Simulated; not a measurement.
# Mo_Si (0) in a 72-atom cell of SiO2 (P3_121), part 2 of 2

Wanted: the geometry of Mo_Si at charge 0 in SiO2 (P3_121), and the states that it brings. We take a cell of 72 host atoms with 1 Si taken out and 1 Mo put in.

Plane-wave PAW DFT, r2SCAN; relaxation and single points of a defect supercell.

So far: The starting structure; Geometry, r2SCAN.

**3. Single point**

Level of this step: plane-wave PAW DFT, r2SCAN; single point of a neutral defect supercell on the structure relaxed with r2SCAN; PAW set soft_1.

Defect states can disperse in a cell of this size, so the energy is taken again at a 2×2×2 shifted mesh, on the relaxed structure. This run also reports how far each state near the gap is spread, and the spin density at the nuclei.

The sampling is now a 2×2×2 shifted mesh.

File q0_M2.point/input.yaml:

```yaml
crystal:
  checkpoint: "../q0_M2.relax.run"
  host: checkpoint
basis:
  ecutwfc: 500
  xc_grid: 2
hamiltonian:
  xc: r2scan
  pseudopotentials: { kind: paw, paw: { folder: soft_1 } }
kpoints:
  mp_grid: { grid: [2, 2, 2], shift: [0.5, 0.5, 0.5] }
magnetization:
  spin_polarized: true
  initial_magnetization: 2
  spin_locking: { lock_magnetization: hard }
scf:
  occupations: { method: fermi_dirac, width: 0.01 }
  max_iter: 60
output:
  forces: true
  eigenvalues: true
  charged_corrections:
    epsilon: [2.49, 2.49, 2.52]
    static_epsilon: [4.64, 4.64, 4.86]
    defect_position: [0.265514, 0.265514, 0.5]
  eigenstates: { localisation: true }
  populations: true
  efg: {}
  band_densities: [{ bands: [v1, v1] }, { bands: [c1, c1] }]
  write_density: true
  write_potential: true
  volumetric_format: npy
  elf: true
checkpoint:
  read: "../q0_M2.relax.run"
  write: "../q0_M2.point.run"
  compress: false
  write_wavefunctions: false
  write_every: 100000
```

The run is started by

```bash
$ dft run input.yaml --threads 4 --pin off --max-ram 15073MiB --backend cpu --events-out ev --progress --plain --runs-dir out
```

Numbers of over 12 decimals in the logs are rounded to 6 here.

Output:

```text
[...]
crystal.checkpoint: the structure is that of <dir>, a `relax` run, at its step 7: its result, under r2scan at a charge of 0 e; 72 atoms read, 1 with a starting moment; crystal.structure_sha256 for this input is
Mo: output.efg is read without spin–orbit coupling, which moves field gradients at and beside such atoms by some per cent and up to a factor of two; PAW files take it under magnetization.noncollinear and magnetization.spin_orbit
[...]
Crystal: 72 atoms, lattice volume = 908.797 Å³
Basis set: ecut = 500 eV, 23025 PW (Γ), exchange–correlation on 144×144×160 points (8 copies of the dense FFT grid, shifted against one another)
Bands: 270, of which v1, the nominal top of the filled ones, is band 197 counted from 1 (196 counted from 0)
Symmetry: 1 space group operations
[...]
k-points: 4 of 8 (time reversal used)
[...]
Stability of the state it starts from, as read at its close in the collinear treatment: not read, because the mixer in use, unlike msr1, does not test its closes by its own steps (another_mixer); its run was given moments
Starting moments: Σ|m| = 2 μB on 1 of 72 sites; this step starts from the density that it was given
[...]
SCF iter   5: F=-47045.713485 eV  HF=-47045.713485 eV  |F-HF|=7.65e-9  |Δ(HF+E_count)|=   3.86e-8  Δρ=1.08e-6 (↑1.08e-6 ↓1.07e-6)  dr2=4.04e-8  dr2_τ=3.08e-10  dr2_m=1.72e-10  M=2.000 μB ∫|m|=2.092 μB  ethr=2.54e-11  ⟨swp⟩=13.2  Hψ=14236  notcnv=0
SCF 1 converged in 5 iterations: F = -47045.713485 eV  dr2 = 4.04e-8
[...]
this state was not tested for a lower state beside it, because the mixer in use, unlike msr1, does not test its closes by its own steps (another_mixer; see scf.mixing.algorithm and scf.lower_state_search)
SCF converged after 5 iterations
Magnetization: 2.0000 μB (198.0000 up, 196.0000 down)
Absolute magnetization: 2.0968 μB (∫|ρ↑−ρ↓|, with the PAW one-centre terms)
[...]
Per-site moments (μB) at R_I (Å): [(8.235916356681168e-6, 0.666583), (0.00241684, 0.662220), (4.762539023129786e-5, 0.664286), [... 69 left out ...]
Free energy (F): -47045.713485 eV
[...]
Internal energy: -47045.713485 eV  (E = F + TS)
E sigma→0 (E₀):  -47045.713485 eV
Fermi energy:    6.713236 (↑ 6.713236, ↓ 5.067579) eV
[...]
--- Forces (eV/Å), atoms counted from 1 ---
  atom   1  Si    -0.00173499    -0.00255781    -0.00071810
  atom   2  Si    -0.00517864    -0.00058802     0.00234673
  [... 1 atom left out ...]
  atom   4  O      0.00471837    -0.00763625     0.00191119
  [... 4 atoms left out ...]
  atom   9  O     -0.00378057    -0.00433289    -0.00353617
  atom  10  Mo     0.00306752     0.00647783    -0.00152624
  [... 1 atom left out ...]
  atom  12  Si     0.00272752    -0.00442051    -0.00217875
  [... 1 atom left out ...]
  atom  14  O     -0.00172962    -0.00448428     0.00461709
  [... 1 atom left out ...]
  atom  16  O     -0.00855321     0.00051676    -0.00283133
  [... 13 atoms left out ...]
  atom  30  Si     0.00054121     0.00402335    -0.00529997
  [... 7 atoms left out ...]
  atom  38  Si     0.00284452     0.00288569     0.00621687
  [... 6 atoms left out ...]
  atom  45  O      0.00388276     0.00077993    -0.00182453
  [... 27 atoms left out ...]
  max |Σ_I F_I| component: 1.68e-3 eV/Å
--- PAW observables at the nuclei: V_zz in 10²¹ V/m², potentials from the cell's mean, atoms counted from 1 ---
  [... 2 lines on atoms farther from the defect left out ...]
  atom   2  Si V_zz =    -0.724336   η = 0.3463   by run symmetry: allowed
            electrostatic potential = -1354.545234 V   contact ρ = 12845.673357 e/Å³   contact ρ_s (e/Å³): all electrons +0.164648, valence +0.164072
  [... 2 lines on atoms farther from the defect left out ...]
  atom   4  O  V_zz =    +6.449323   η = 0.5382   by run symmetry: allowed
[...]
atom   9  O  V_zz =    +6.891656   η = 0.4082   by run symmetry: allowed
[...]
atom  10  Mo V_zz =    +4.431002   η = 0.1525   by run symmetry: allowed
[...]
atom  12  Si V_zz =    -0.725450   η = 0.3420   by run symmetry: allowed
[...]
atom  14  O  V_zz =    +6.896563   η = 0.4094   by run symmetry: allowed
[...]
atom  16  O  V_zz =    +6.439861   η = 0.5418   by run symmetry: allowed
[...]
atom  30  Si V_zz =    -0.800435   η = 0.9859   by run symmetry: allowed
[...]
atom  38  Si V_zz =    -0.800622   η = 0.9795   by run symmetry: allowed
[...]
atom  45  O  V_zz =    +8.750677   η = 0.2615   by run symmetry: allowed
[...]
--- Band table (eV; the first three rows and the last of 8) ---
[...]
[... further k-points left out ...]
--- Löwdin populations: 72 sites ---
  site symbol       q [e]    m [muB]
     0     Si      2.1979     0.0002
     1     Si      2.2323     0.0064
  [... 1 atom left out ...]
     3      O      6.7209     0.0675
  [... 4 atoms left out ...]
     8      O      6.7190     0.0776
     9     Mo     12.3891     1.6245
  [... 1 atom left out ...]
    11     Si      2.2324     0.0064
  [... 1 atom left out ...]
    13      O      6.7190     0.0778
  [... 1 atom left out ...]
    15      O      6.7208     0.0674
  [... 13 atoms left out ...]
    29     Si      2.2333     0.0084
  [... 7 atoms left out ...]
    37     Si      2.2333     0.0084
  [... 6 atoms left out ...]
    44      O      6.7942     0.0005
  [... 27 atoms left out ...]
  spilling = 0.013153 (of n_electrons = 394.000000)
--- Band densities, each state counted as filled ---
  window                                       electrons  max residual (eV)  cut levels
  bands: [v1, v1]                    1.000000 + 1.000000             7.4e-5           0
  bands: [c1, c1]                    1.000000 + 1.000000             9.0e-5           0
```

Wall time 2.3 min (4 threads of Intel Xeon 6975P-C (Granite Rapids), shared host); peak memory 6.3 GiB; 8.8 min of CPU time.

Reading the cycles: dr2 is the Hartree energy of the density residual (eV), the measure of convergence; HF is the Harris–Foulkes estimate of the energy, which meets the free energy F at convergence.

Under r2SCAN at a 2×2×2 shifted mesh the largest force component on this structure is 0.01 eV/Å.

States next to the filling edge at the first k-point, on the run's own zero (eigenstates.tsv). The participation number counts the atoms that a state is spread over, of 72; bands count from 0.

```csv
spin,band,energy (eV),occupation,participation,largest share on,share
down,190,2.105,1.00,37.8,O68,0.05
down,191,2.125,1.00,39.4,O54,0.05
down,192,2.148,1.00,42.7,O23,0.04
down,193,2.177,1.00,40.3,O23,0.05
down,194,2.188,1.00,40.3,O54,0.05
down,195,2.206,1.00,32.6,O9,0.08
down,196,7.908,0.00,2.0,Mo10,0.69
down,197,8.028,0.00,2.1,Mo10,0.68
down,198,8.388,0.00,2.5,Mo10,0.62
down,199,8.599,0.00,2.5,Mo10,0.61
down,200,8.809,0.00,2.6,Mo10,0.60
up,192,2.134,1.00,34.6,O23,0.07
up,193,2.163,1.00,40.1,O41,0.05
up,194,2.168,1.00,39.3,O36,0.06
up,195,2.186,1.00,36.6,O63,0.06
up,196,5.474,1.00,2.5,Mo10,0.62
up,197,5.641,1.00,2.5,Mo10,0.61
up,198,7.785,0.00,2.5,Mo10,0.62
up,199,8.004,0.00,2.6,Mo10,0.60
up,200,8.230,0.00,2.6,Mo10,0.60
up,201,9.624,0.00,62.9,O16,0.03
up,202,10.297,0.00,49.8,Mo10,0.04
```

Under r2SCAN at the first k-point of a 2×2×2 shifted mesh, the highest filled state is spin up, spread over 3 of 72 atoms, and the lowest empty one, 2.14 eV above it, is spin up, spread over 2 of 72 atoms.

Valence electrons by atom (Löwdin), nearest atoms first, with the excess over far atoms of the same element, which can also hold differences between inequivalent host sites (the log counts sites from 0):

```csv
atom,distance from the centre (Å),electrons,excess
Mo10,0.09,12.389,-
O4,1.84,6.721,-0.070
O16,1.84,6.721,-0.070
O14,1.95,6.719,-0.072
O9,1.95,6.719,-0.072
Si2,3.14,2.232,0.033
Si12,3.15,2.232,0.033
Si30,3.23,2.233,0.034
```

The largest moments in the atoms' spheres: Mo10 0.95, O14 0.06, O9 0.06, O4 0.05, O16 0.05, Si38 0.00 μB.

Isotropic hyperfine couplings from the contact spin densities (Fermi contact term with core polarisation, no dipolar part), the largest:

```csv
atom,isotope,distance from the centre (Å),contact spin density (e/Å³),A (MHz)
Mo10,95Mo,0.09,-4.49,97.4
Si38,29Si,3.24,0.178,-11.7
Si30,29Si,3.23,0.178,-11.7
Si2,29Si,3.14,0.165,-10.8
Si12,29Si,3.15,0.164,-10.8
O14,17O,1.95,0.138,-6.2
O9,17O,1.95,0.138,-6.2
O4,17O,1.84,0.120,-5.4
O16,17O,1.84,0.119,-5.4
O35,17O,4.15,0.0215,-1.0
```

Spin density in the ac plane at fractional y = 0.266, through the centre, with atoms of Si and O and Mo within 0.45 Å of it.

Values in e/Å³, 13 rows by 16 columns, each cell a mean:
```
0.00 0.00 0.00 0.00 0.00 0.00 0.00 0.00 0.00 0.00 0.00 0.00 0.00 0.00 0.00 0.00
0.00 0.00 0.00 0.00 0.00 0.00 0.00 0.00 0.00 0.00 0.00 0.00 0.00 0.00 0.00 0.00
0.00 0.00 0.00 0.00 0.00 0.00 0.00 0.00 0.00 0.00 0.00 0.00 0.00 0.00 0.00 0.00
0.00 0.00 0.00 0.00 0.00 0.00 0.00 0.00 0.00 0.00 0.00 0.00 0.00 0.00 0.00 0.00
0.00 0.00 0.00 0.01 0.02 0.00 0.00 0.00 0.00 0.00 0.00 0.00 0.00 0.00 0.00 0.00
0.00 0.00 0.01 0.17 0.34 0.15 0.03 0.00 0.00 0.00 0.00 0.00 0.00 0.00 0.00 0.00
0.00 0.00 0.04 0.21 0.49 0.32 0.03 0.02 0.01 0.00 0.00 0.00 0.00 0.00 0.00 0.00
0.00 0.00 0.00 0.03 0.30 0.17 0.00 0.05 0.01 0.00 0.00 0.00 0.00 0.00 0.00 0.00
0.00 0.01 0.02 0.01 0.00 0.01 0.00 0.01 0.00 0.00 0.00 0.00 0.00 0.00 0.00 0.00
0.00 0.00 0.00 0.00 0.00 0.00 0.00 0.00 0.00 0.00 0.00 0.00 0.00 0.00 0.00 0.00
0.00 0.00 0.00 0.00 0.00 0.00 0.00 0.00 0.00 0.00 0.00 0.00 0.00 0.00 0.00 0.00
0.00 0.00 0.00 0.00 0.00 0.00 0.00 0.00 0.00 0.00 0.00 0.00 0.00 0.00 0.00 0.00
0.00 0.00 0.00 0.00 0.00 0.00 0.00 0.00 0.00 0.00 0.00 0.00 0.00 0.00 0.00 0.00
```
Columns run along a (9.8 Å), rows up along c (10.8 Å). Atoms in or near the plane, at fractional coordinates: Si at (0.27, 0.00), Si at (0.00, 0.32), O at (0.47, 0.44), Mo at (0.28, 0.50), Si at (0.00, 0.83), O at (0.43, 0.94), Si at (0.77, 0.00), Si at (0.52, 0.33), O at (0.94, 0.44), Si at (0.77, 0.50), Si at (0.50, 0.83), O at (0.93, 0.94).

Electrostatic potential energy in the ac plane at fractional y = 0.266, through the centre, with atoms of Si and O and Mo within 0.45 Å of it. With pseudopotentials it is smooth inside the atoms' cores, unlike the true potential.

Ten even steps from '0' (-33 eV) to '9' (10 eV), each cell a mean:
```
9999841212311699998412213015
7787434346300377875443362003
2254116888743212552268887432
2116569999984020265699999850
1127899999985110379999999851
3468999999987544789999999875
8889999999999877899999999998
9999999999999999999999999999
9999999999999999999999999999
9999987557899999999987789999
9999851002689999998741137899
9998720000488999998513405779
8998730000452379998512213103
7888863124740157887653354001
3367557788885322464258888533
1036568999986211056689999841
1037899999987211158999999840
2468999999998643579999999874
7789999999999877899999999998
9999999999999998999999999999
9999999999999999999999999999
9999987778999999999887789999
9999862114799999998631147999
9999841431688999998414316789
```
Columns run along a (9.8 Å; values clipped at the 3rd and 97th percentile), rows up along c (10.8 Å). Atoms in or near the plane, at fractional coordinates: Si at (0.27, 0.00), Si at (0.00, 0.32), O at (0.47, 0.44), Mo at (0.28, 0.50), Si at (0.00, 0.83), O at (0.43, 0.94), Si at (0.77, 0.00), Si at (0.52, 0.33), O at (0.94, 0.44), Si at (0.77, 0.50), Si at (0.50, 0.83), O at (0.93, 0.94).

ELF of down spins in the ac plane at fractional y = 0.266, through the centre, with atoms of Si and O and Mo within 0.45 Å of it. It is the smooth field of the valence electrons, not physical close to the nuclei.

Ten even steps from '_' (0.01) to '@' (0.83), each cell a mean:
```
**....++####++::::%%@@@@@@@@**....==**##==::::%%@@%%@@@@
**::++%%@@@@@@++::%%@@##%%@@**::==%%@@@@@@==::%%@@####@@
++::##@@@@@@@@++..++%%@@@@@@==::##@@@@@@@@++..++%%@@@@@@
::..++%%@@@@%%==__..==****==::..++%%@@@@%%==__..==****==
----::--++++==..______....::----::--++**++::______......
####++::________________::**%%%%**::________________::==
%%%%##--______....______--##@@@@%%==..______________::++
####++::____::====::____--##%%%%##--______....______..==
----::____..--====::______--++++--______..::--::______..
____________....::..____________________..::----..______
..________--####%%**....----..______......::::....::----
**..______**@@**##%%--++%%%%**::____......::::::##%%@@@@
%%::__....==%%##%%**==%%@@@@%%==__..==++==::::**@@@@%%@@
%%::::++##++==++++::++@@%%@@@@++::++%%@@@@**::**@@##**@@
**::++%%@@@@##--__..++%%@@@@%%--==%%@@@@@@##::--##@@@@@@
::..++%%@@@@@@**..__::==**++--..--##@@@@@@##..__--++**==
--::--++######==______......::--::--++****==______......
%%##==....::..__________..==##%%##--..______________::++
%%%%**::________________::++%%@@%%**..______________--##
%%##++::______..::..____..++%%@@%%==..____....______--**
++==::______..--==--..____::++**==..____..::--::______--
__________..::==++==..________..________::----::..______
__________....::::::..::::..__________....::::....::--::
==____..::::..::::--##%%%%##--______......::::--##%%%%%%
```
Columns run along a (9.8 Å), rows up along c (10.8 Å). Atoms in or near the plane, at fractional coordinates: Si at (0.27, 0.00), Si at (0.00, 0.32), O at (0.47, 0.44), Mo at (0.28, 0.50), Si at (0.00, 0.83), O at (0.43, 0.94), Si at (0.77, 0.00), Si at (0.52, 0.33), O at (0.94, 0.44), Si at (0.77, 0.50), Si at (0.50, 0.83), O at (0.93, 0.94).

**4. What came out**

```
charge                                                                 : 0
total moment                                                           : 2.00 μB, locked in the input
energy gained in the first finished relaxation of this state as set up : 9.94 eV, from the randomly displaced start
largest displacement from the ideal sites                              : 0.37 Å
neighbours of Mo10                                                     : O 1.89, O 1.89, O 1.89, O 1.89, Si 3.19, Si 3.19, Si 3.21, Si 3.21 Å
move of Mo10 off its site                                              : 0.09 Å
highest filled state at the first k-point                              : spin up, spread over 3 of 72 atoms
lowest empty state at the first k-point                                : 2.14 eV above it, spin up, spread over 2 of 72 atoms
largest contact hyperfine coupling                                     : 97 MHz (95Mo, Mo10)
```

In words: At charge 0 the cell relaxes by 9.94 eV from its start (a figure that depends in part on that start) in its first finished relaxation; after the last one (r2SCAN) atoms stand up to 0.37 Å from the ideal sites; at the first k-point the highest filled state is spread over 3 of 72 atoms and the lowest empty one lies 2.14 eV above it. The energy fell by 9.941 eV from the randomly displaced start; against the sites as typed, O9 ends farthest off, by 0.37 Å, once the mean shift is taken out. Limits: r2SCAN makes the gap too small and tends to spread out bound carriers.

[Logs are printed without paths, hosts, clocks, repeated set-up lines and the standing remarks that a program may print on its own settings, such as how far it seeks lower states.]

[Hosts, paths, dates, database ids (printed as entryN), source tags and the programs' standing remarks are cut or masked in the printed files.]

[A defect's name tells the site on which it was built; relaxed atoms can leave that site.]

[For some hosts the program warned that the k-mesh of the response run may be too coarse for force constants and the static dielectric constant; such warnings are not shown here.]
